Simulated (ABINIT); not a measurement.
# KF (Pm-3m): G0W0 in ABINIT against the wavefunction cutoff in GW

Wanted: the cheapest wavefunction cutoff in GW that holds the gap of KF (Pm-3m).

Calculated with ABINIT 10.8.3; LDA and many-body steps on it, plane waves.

## (1) The starting structure

Symmetry: Pm-3m, No. 221, cubic system. Conventional cell: a = 3.259 Å, b = 3.259 Å, c = 3.259 Å, α = 90.00°, β = 90.00°, γ = 90.00°. Nearest to K lie 8 F at 2.82 Å. Nearest to F lie 8 K at 2.82 Å. Farther neighbours and most contacts between anions are not listed.

The cell and positions are those that the Materials Project relaxed with its own functionals (PBE, PBE+U or r2SCAN), kept fixed. This is not the form that KF usually takes at ambient conditions.

## (2) Screening, 4×4×4 mesh, 27 bands, screening to 106.1 eV

This step: ABINIT 10.8.3; RPA screening on LDA, plane waves, norm-conserving pseudopotentials.

The RPA dielectric matrix is built and inverted for each q.

Contents of run.abi:

```
acell 3*1.0 Angstrom
rprim 
  3.258955000000 0.000000000000 0.000000000000
  0.000000000000 3.258955000000 0.000000000000
  0.000000000000 0.000000000000 3.258955000000
ntypat 2
znucl 19 9
natom 2
typat 1 2
xred 
  0.000000000000 0.000000000000 0.000000000000
  0.500000000000 0.500000000000 0.500000000000
pp_dirpath "pseudos"
pseudos "K.upf, F.upf"
ecut 36
ngkpt 4 4 4
nshiftk 1
shiftk 0 0 0
kptopt 1
chksymbreak 0
istwfk *1
occopt 1
irdwfk 1
optdriver 3
nband 27
ecuteps 3.9
inclvkb 2
awtr 1
symchi 1
ecutwfn 10.8
indata_prefix "in"
outdata_prefix "out"
tmpdata_prefix "tmp"
```

Started as:

```sh
OMP_NUM_THREADS=1 mpirun -n 4 abinit run.abi > log
```

The program printed:

```text
.Version 10.8.3 of ABINIT. v10.8.2 released Aug 2026.

 Symmetries : space group Pm -3 m (#221); Bravais cP (primitive cubic)
[... echo of the input left out ...]
== DATASET  1 ==================================================================
-   mpi_nproc: 4, omp_nthreads: 1 (-1 if OMP is not activated)

--- !DatasetInfo
iteration_state: {dtset: 1, }
dimensions: {natom: 2, nkpt: 10, mband: 27, nsppol: 1, nspinor: 1, nspden: 1, mpw: 432, }
cutoff_energies: {ecut:  10.8, pawecutdg:  -1.0, }
electrons: {nelect:   1.60000000E+01, charge:   0.00000000E+00, occopt:   1.00000000E+00, tsmear:   1.00000000E-02, }

 SCREENING: Calculation of the susceptibility and dielectric matrices

 Based on a program developped by R.W. Godby, V. Olevano, G. Onida, and L. Reining.
 Incorporated in ABINIT by V. Olevano, G.-M. Rignanese, and M. Torrent.
.Using double precision arithmetic ; gwpc =  8

[... cell and pseudopotentials left out ...]
--------------------------------------------------------------------------------

 ==== K-mesh for the wavefunctions ====
 Number of points in the irreducible wedge :    10
[... list of points left out ...]
 Together with 48 symmetry operations and time-reversal symmetry
 yields    64 points in the full Brillouin Zone.

 ==== Q-mesh for the screening function ====
 Number of points in the irreducible wedge :    10
[... list of points left out ...]
 Together with 48 symmetry operations and time-reversal symmetry
 yields    64 points in the full Brillouin Zone.

 setmesh: FFT mesh size selected  =    15x   15x   15
          total number of points  =         3375

 vcoul_init : cutoff-mode = AUXILIARY_FUNCTION
 q-points for optical limit:   1
     1)      0.000010    0.000020    0.000030

- screening: taking advantage of time-reversal symmetry
- Maximum band index for partially occupied states nbvw = 8
- Remaining bands to be divided among processors   nbcw = 19
- Number of bands treated by each node ~4

 Number of electrons calculated from density =   15.8418; Expected =   16.0000
 average of density, n =  0.067822
 r_s =    1.5212
 omega_plasma =   25.1213 [eV]

 calculating chi0 at frequencies [eV] :
  1    0.000000E+00    0.000000E+00
  2    0.000000E+00    2.512130E+01

--------------------------------------------------------------------------------
  q-point number  1        q = ( 0.000000, 0.000000, 0.000000) [r.l.u.]
--------------------------------------------------------------------------------
[... chi0 elements left out ...]
 For q-point:  0.000010 0.000020 0.000030
  dielectric constant =   2.1776
  dielectric constant without local fields =   2.3923

  Average fulfillment of the sum rule on Im[epsilon] for q-point    1 :     30.80  [%]
[... wings left out ...]
  q-point number  2        q = ( 0.250000, 0.000000, 0.000000) [r.l.u.]
--------------------------------------------------------------------------------
[... chi0 elements left out ...]
  Average fulfillment of the sum rule on Im[epsilon] for q-point    2 :     51.54  [%]

 [... 8 further q-points ...]
```

Elapsed: 2.2 s, on 4 MPI ranks of Arm Neoverse V2, shared host; peak memory 0.07 GiB.

Numbers from this step:

| Item | Value |
| --- | --- |
| ε∞ with local fields, on this mesh, along the program's q direction | 2.178 |
| the same without local fields | 2.392 |
| plasma frequency | 25.12 eV |
| plane waves in the screening matrix | 81 |

Local fields lower ε∞ by 9 %. On a Γ-centred mesh this coarse the value itself is usually too large, while a short band sum pulls it down.

## (3) 10.8 Ha

This step: G0W0 on LDA, plane waves, norm-conserving pseudopotentials.

run.abi, as its differences from that of step 2:

```diff
@@ -23,8 +23,17 @@
 irdwfk 1
-optdriver 3
+optdriver 4
 nband 27
+gwcalctyp 0
+ecutsigx 10.8
+symsigma 1
+nkptgw 2
+kptgw 
+  0.5000000000 0.5000000000 0.0000000000
+  0.0000000000 0.0000000000 0.0000000000
+bdgw 
+  6 10
+  6 11
 ecuteps 3.9
-inclvkb 2
-awtr 1
-symchi 1
+irdscr 1
+ppmodel 1
 ecutwfn 10.8
```

The program printed:

```text
.Version 10.8.3 of ABINIT. v10.8.2 released Aug 2026.

 Symmetries : space group Pm -3 m (#221); Bravais cP (primitive cubic)
[... echo of the input left out ...]
== DATASET  1 ==================================================================
-   mpi_nproc: 4, omp_nthreads: 1 (-1 if OMP is not activated)

--- !DatasetInfo
iteration_state: {dtset: 1, }
dimensions: {natom: 2, nkpt: 10, mband: 27, nsppol: 1, nspinor: 1, nspden: 1, mpw: 432, }
cutoff_energies: {ecut:  10.8, pawecutdg:  -1.0, }
electrons: {nelect:   1.60000000E+01, charge:   0.00000000E+00, occopt:   1.00000000E+00, tsmear:   1.00000000E-02, }

 SIGMA: Calculation of the GW corrections

 Based on a program developped by R.W. Godby, V. Olevano, G. Onida, and L. Reining.
 Incorporated in ABINIT by V. Olevano, G.-M. Rignanese, and M. Torrent.
.Using double precision arithmetic ; gwpc =  8

[... cell and pseudopotentials left out ...]
--------------------------------------------------------------------------------

 ==== K-mesh for the wavefunctions ====
 Number of points in the irreducible wedge :    10
[... list of points left out ...]
 Together with 48 symmetry operations and time-reversal symmetry
 yields    64 points in the full Brillouin Zone.

 ==== Q-mesh for screening function ====
 Number of points in the irreducible wedge :    10
[... list of points left out ...]
 Together with 48 symmetry operations and time-reversal symmetry
 yields    64 points in the full Brillouin Zone.

 vcoul_init : cutoff-mode = AUXILIARY_FUNCTION
 q-points for optical limit:   1
     1)      0.000010    0.000020    0.000030
 setmesh: FFT mesh size selected  =    18x   18x   18
          total number of points  =         5832

 Number of electrons calculated from density =   15.8418; Expected =   16.0000
 average of density, n =  0.067822
 r_s =    1.5212
 omega_plasma =   25.1213 [eV]

 === KS Band Gaps ===
  >>>> For spin  1
   Minimum direct gap =   5.9874 [eV], located at k-point      :   0.0000  0.0000  0.0000
   Fundamental gap    =   5.9367 [eV], Top of valence bands at :   0.5000  0.5000  0.0000
                                       Bottom of conduction at :   0.0000  0.0000  0.0000
 SIGMA fundamental parameters:
 PLASMON POLE MODEL  1
 number of plane-waves for SigmaX                  389
 number of plane-waves for SigmaC and W             81
 number of plane-waves for wavefunctions           389
 number of bands                                    27
 number of independent spin polarizations            1
 number of spinorial components                      1
 number of k-points in IBZ                          10
 number of q-points in IBZ                          10
 number of symmetry operations                      48
 number of k-points in BZ                           64
 number of q-points in BZ                           64
 number of frequencies for dSigma/dE                 9
 frequency step for dSigma/dE [eV]                0.25
 number of omega for Sigma on real axis              0
 max omega for Sigma on real axis  [eV]           0.00
 zcut for avoiding poles [eV]                     0.10

 EPSILON^-1 parameters (SCR file):
 dimension of the eps^-1 matrix on file             81
 dimension of the eps^-1 matrix used                81
 number of plane-waves for wavefunctions           389
 number of bands                                    27
 number of q-points in IBZ                          10
 number of frequencies                               2
 number of real frequencies                          1
 number of imag frequencies                          1

 matrix elements of self-energy operator (all in [eV])

 Perturbative Calculation

--- !SelfEnergy_ee
iteration_state: {dtset: 1, }
kpoint     : [   0.500,    0.500,    0.000, ]
spin       : 1
KS_gap     :    8.292
QP_gap     :   12.814
Delta_QP_KS:    4.522
data: !SigmaeeData |
     Band     E0 <VxcDFT>   SigX SigC(E0)      Z dSigC/dE  Sig(E)    E-E0       E
        6   0.146 -19.322 -25.869   4.435   0.824  -0.213 -21.063  -1.741  -1.595
        7   0.146 -19.322 -25.869   4.435   0.824  -0.213 -21.063  -1.741  -1.595
        8   0.768 -20.364 -26.860   4.624   0.823  -0.215 -21.905  -1.541  -0.773
        9   9.060 -11.023  -5.169  -2.507   0.891  -0.123  -8.041   2.981  12.042
       10   9.526 -10.537  -4.528  -2.668   0.890  -0.123  -7.562   2.974  12.501

--- !SelfEnergy_ee
iteration_state: {dtset: 1, }
kpoint     : [   0.000,    0.000,    0.000, ]
spin       : 1
KS_gap     :    5.987
QP_gap     :    9.703
Delta_QP_KS:    3.716
data: !SigmaeeData |
     Band     E0 <VxcDFT>   SigX SigC(E0)      Z dSigC/dE  Sig(E)    E-E0       E
        6   0.717 -20.229 -26.691   4.571   0.824  -0.214 -21.787  -1.558  -0.840
        7   0.717 -20.229 -26.691   4.571   0.824  -0.214 -21.787  -1.558  -0.840
        8   0.717 -20.229 -26.691   4.571   0.824  -0.214 -21.787  -1.558  -0.840
        9   6.705  -9.870  -4.721  -2.728   0.891  -0.122  -7.712   2.158   8.863
       10   8.882 -10.636  -4.660  -2.530   0.892  -0.122  -7.564   3.072  11.955
       11   8.882 -10.636  -4.660  -2.530   0.892  -0.122  -7.564   3.072  11.955

== END DATASET(S) ==============================================================
================================================================================

 -outvars: echo values of variables after computation  --------
           etotal      0.0000000000E+00
            nband          27
             nkpt          10
          spgroup         221
 [... the other variables as echoed above ...]

 Calculation completed.
```

Run time: 2 s. Hardware: 4 MPI ranks; peak memory 0.07 GiB; 7.6 s of CPU time.

Numbers from this step:

```
G0W0 gap on the points computed              : 9.636 eV
starting gap on the mesh                     : 5.937 eV
k of the valence top                         : 0.5, 0.5, 0
k of the conduction bottom                   : 0, 0, 0
Z at the valence top                         : 0.823
Z at the conduction bottom                   : 0.891
least direct G0W0 gap on the computed points : 9.703 eV
```

## (4) Screening, 4×4×4 mesh, 27 bands, screening to 106.1 eV

This step: RPA screening on LDA, plane waves, norm-conserving pseudopotentials.

run.abi, as its differences from that of step 3:

```diff
@@ -23,18 +23,9 @@
 irdwfk 1
-optdriver 4
+optdriver 3
 nband 27
-gwcalctyp 0
-ecutsigx 10.8
-symsigma 1
-nkptgw 2
-kptgw 
-  0.5000000000 0.5000000000 0.0000000000
-  0.0000000000 0.0000000000 0.0000000000
-bdgw 
-  6 10
-  6 11
 ecuteps 3.9
-irdscr 1
-ppmodel 1
-ecutwfn 10.8
+inclvkb 2
+awtr 1
+symchi 1
+ecutwfn 18
 indata_prefix "in"
```

The program printed:

```text
.Version 10.8.3 of ABINIT. v10.8.2 released Aug 2026.

 Symmetries : space group Pm -3 m (#221); Bravais cP (primitive cubic)
[... echo of the input left out ...]
== DATASET  1 ==================================================================
-   mpi_nproc: 4, omp_nthreads: 1 (-1 if OMP is not activated)

--- !DatasetInfo
iteration_state: {dtset: 1, }
dimensions: {natom: 2, nkpt: 10, mband: 27, nsppol: 1, nspinor: 1, nspden: 1, mpw: 872, }
cutoff_energies: {ecut:  18.0, pawecutdg:  -1.0, }
electrons: {nelect:   1.60000000E+01, charge:   0.00000000E+00, occopt:   1.00000000E+00, tsmear:   1.00000000E-02, }

 SCREENING: Calculation of the susceptibility and dielectric matrices

 Based on a program developped by R.W. Godby, V. Olevano, G. Onida, and L. Reining.
 Incorporated in ABINIT by V. Olevano, G.-M. Rignanese, and M. Torrent.
.Using double precision arithmetic ; gwpc =  8

[... cell and pseudopotentials left out ...]
--------------------------------------------------------------------------------

 ==== K-mesh for the wavefunctions ====
 Number of points in the irreducible wedge :    10
[... list of points left out ...]
 Together with 48 symmetry operations and time-reversal symmetry
 yields    64 points in the full Brillouin Zone.

 ==== Q-mesh for the screening function ====
 Number of points in the irreducible wedge :    10
[... list of points left out ...]
 Together with 48 symmetry operations and time-reversal symmetry
 yields    64 points in the full Brillouin Zone.

 setmesh: FFT mesh size selected  =    18x   18x   18
          total number of points  =         5832

 vcoul_init : cutoff-mode = AUXILIARY_FUNCTION
 q-points for optical limit:   1
     1)      0.000010    0.000020    0.000030

- screening: taking advantage of time-reversal symmetry
- Maximum band index for partially occupied states nbvw = 8
- Remaining bands to be divided among processors   nbcw = 19
- Number of bands treated by each node ~4

 Number of electrons calculated from density =   15.9808; Expected =   16.0000
 average of density, n =  0.068417
 r_s =    1.5168
 omega_plasma =   25.2312 [eV]

 calculating chi0 at frequencies [eV] :
  1    0.000000E+00    0.000000E+00
  2    0.000000E+00    2.523125E+01

--------------------------------------------------------------------------------
  q-point number  1        q = ( 0.000000, 0.000000, 0.000000) [r.l.u.]
--------------------------------------------------------------------------------
[... chi0 elements left out ...]
 For q-point:  0.000010 0.000020 0.000030
  dielectric constant =   2.1038
  dielectric constant without local fields =   2.2999

  Average fulfillment of the sum rule on Im[epsilon] for q-point    1 :     31.04  [%]
[... wings left out ...]
  q-point number  2        q = ( 0.250000, 0.000000, 0.000000) [r.l.u.]
--------------------------------------------------------------------------------
[... chi0 elements left out ...]
  Average fulfillment of the sum rule on Im[epsilon] for q-point    2 :     51.35  [%]

 [... 8 further q-points ...]
```

Wall time 2.8 s (4 MPI ranks); peak memory 0.08 GiB; 11 s of CPU time.

This step gave:

| Quantity | Value |
| --- | --- |
| ε∞ with local fields, on this mesh, along the program's q direction | 2.104 |
| the same without local fields | 2.300 |
| plasma frequency | 25.23 eV |
| plane waves in the screening matrix | 81 |

## (5) 18 Ha

The self-energy is evaluated for the states that the input lists, and the levels follow from it, in one-shot runs by the linearised quasiparticle equation.

This step: G0W0 on LDA, plane waves, norm-conserving pseudopotentials.

run.abi, as its differences from that of step 4:

```diff
@@ -23,8 +23,17 @@
 irdwfk 1
-optdriver 3
+optdriver 4
 nband 27
+gwcalctyp 0
+ecutsigx 18
+symsigma 1
+nkptgw 2
+kptgw 
+  0.5000000000 0.5000000000 0.0000000000
+  0.0000000000 0.0000000000 0.0000000000
+bdgw 
+  6 10
+  6 11
 ecuteps 3.9
-inclvkb 2
-awtr 1
-symchi 1
+irdscr 1
+ppmodel 1
 ecutwfn 18
```

The program printed:

```text
.Version 10.8.3 of ABINIT. v10.8.2 released Aug 2026.

 Symmetries : space group Pm -3 m (#221); Bravais cP (primitive cubic)
[... echo of the input left out ...]
== DATASET  1 ==================================================================
-   mpi_nproc: 4, omp_nthreads: 1 (-1 if OMP is not activated)

--- !DatasetInfo
iteration_state: {dtset: 1, }
dimensions: {natom: 2, nkpt: 10, mband: 27, nsppol: 1, nspinor: 1, nspden: 1, mpw: 872, }
cutoff_energies: {ecut:  18.0, pawecutdg:  -1.0, }
electrons: {nelect:   1.60000000E+01, charge:   0.00000000E+00, occopt:   1.00000000E+00, tsmear:   1.00000000E-02, }

 SIGMA: Calculation of the GW corrections

 Based on a program developped by R.W. Godby, V. Olevano, G. Onida, and L. Reining.
 Incorporated in ABINIT by V. Olevano, G.-M. Rignanese, and M. Torrent.
.Using double precision arithmetic ; gwpc =  8

[... cell and pseudopotentials left out ...]
--------------------------------------------------------------------------------

 ==== K-mesh for the wavefunctions ====
 Number of points in the irreducible wedge :    10
[... list of points left out ...]
 Together with 48 symmetry operations and time-reversal symmetry
 yields    64 points in the full Brillouin Zone.

 ==== Q-mesh for screening function ====
 Number of points in the irreducible wedge :    10
[... list of points left out ...]
 Together with 48 symmetry operations and time-reversal symmetry
 yields    64 points in the full Brillouin Zone.

 vcoul_init : cutoff-mode = AUXILIARY_FUNCTION
 q-points for optical limit:   1
     1)      0.000010    0.000020    0.000030
 setmesh: FFT mesh size selected  =    24x   24x   24
          total number of points  =        13824

 Number of electrons calculated from density =   15.9808; Expected =   16.0000
[...]
number of omega for Sigma on real axis              0
 max omega for Sigma on real axis  [eV]           0.00
 zcut for avoiding poles [eV]                     0.10

 EPSILON^-1 parameters (SCR file):
 dimension of the eps^-1 matrix on file             81
 dimension of the eps^-1 matrix used                81
 number of plane-waves for wavefunctions           847
 number of bands                                    27
 number of q-points in IBZ                          10
 number of frequencies                               2
 number of real frequencies                          1
 number of imag frequencies                          1

 matrix elements of self-energy operator (all in [eV])

 Perturbative Calculation

--- !SelfEnergy_ee
iteration_state: {dtset: 1, }
kpoint     : [   0.500,    0.500,    0.000, ]
spin       : 1
KS_gap     :    8.292
QP_gap     :   13.154
Delta_QP_KS:    4.862
data: !SigmaeeData |
     Band     E0 <VxcDFT>   SigX SigC(E0)      Z dSigC/dE  Sig(E)    E-E0       E
        6   0.146 -20.526 -28.005   4.953   0.809  -0.236 -22.570  -2.043  -1.897
        7   0.146 -20.526 -28.005   4.953   0.809  -0.236 -22.570  -2.043  -1.897
        8   0.768 -21.693 -29.225   5.177   0.808  -0.238 -23.596  -1.903  -1.135
[...]
--- !SelfEnergy_ee
iteration_state: {dtset: 1, }
kpoint     : [   0.000,    0.000,    0.000, ]
spin       : 1
KS_gap     :    5.987
QP_gap     :   10.015
Delta_QP_KS:    4.027
data: !SigmaeeData |
     Band     E0 <VxcDFT>   SigX SigC(E0)      Z dSigC/dE  Sig(E)    E-E0       E
[...]
10   8.882 -10.755  -4.746  -2.547   0.891  -0.122  -7.671   3.085  11.967
       11   8.882 -10.755  -4.746  -2.547   0.891  -0.122  -7.671   3.085  11.967

== END DATASET(S) ==============================================================
================================================================================

 -outvars: echo values of variables after computation  --------
           etotal      0.0000000000E+00
            nband          27
             nkpt          10
          spgroup         221
 [... the other variables as echoed above ...]

 Calculation completed.
```

It took 2.1 s on 4 MPI ranks; peak memory 0.08 GiB; 8.1 s of CPU time.

Numbers from this step:

* G0W0 gap on the points computed: 9.95 eV
* starting gap on the mesh: 5.937 eV
* k of the valence top: 0.5, 0.5, 0
* k of the conduction bottom: 0, 0, 0
* Z at the valence top: 0.808
* Z at the conduction bottom: 0.891
* least direct G0W0 gap on the computed points: 10.01 eV

The gap on the mesh goes from 5.94 eV to 9.95 eV, a correction of +4.01 eV.

[end of part 1 of 2]

[Paths, hosts, dates, memory and timing lines, banners, echoed tables and standing remarks are left out of the program output.]

[Logs are printed without paths, hosts, clocks, repeated set-up lines and the standing remarks that a program may print on its own settings, such as how far it seeks lower states.]

[Runs of the session that timed out or met a known fault of the program may be left out.]

[Hosts, paths, dates, database ids (printed as entryN), source tags and the programs' standing remarks are cut or masked in the printed files.]

[G0W0 gaps are taken among the corrected bands and points alone; a level outside them can change the order at an edge.]

[Where the unnamed code stands beside ABINIT at settings called matched, ABINIT's density can come from a denser mesh and the files from another edition; pairs whose starting gaps differed by over 0.03 eV were left out, so agreement reads better than it is.]
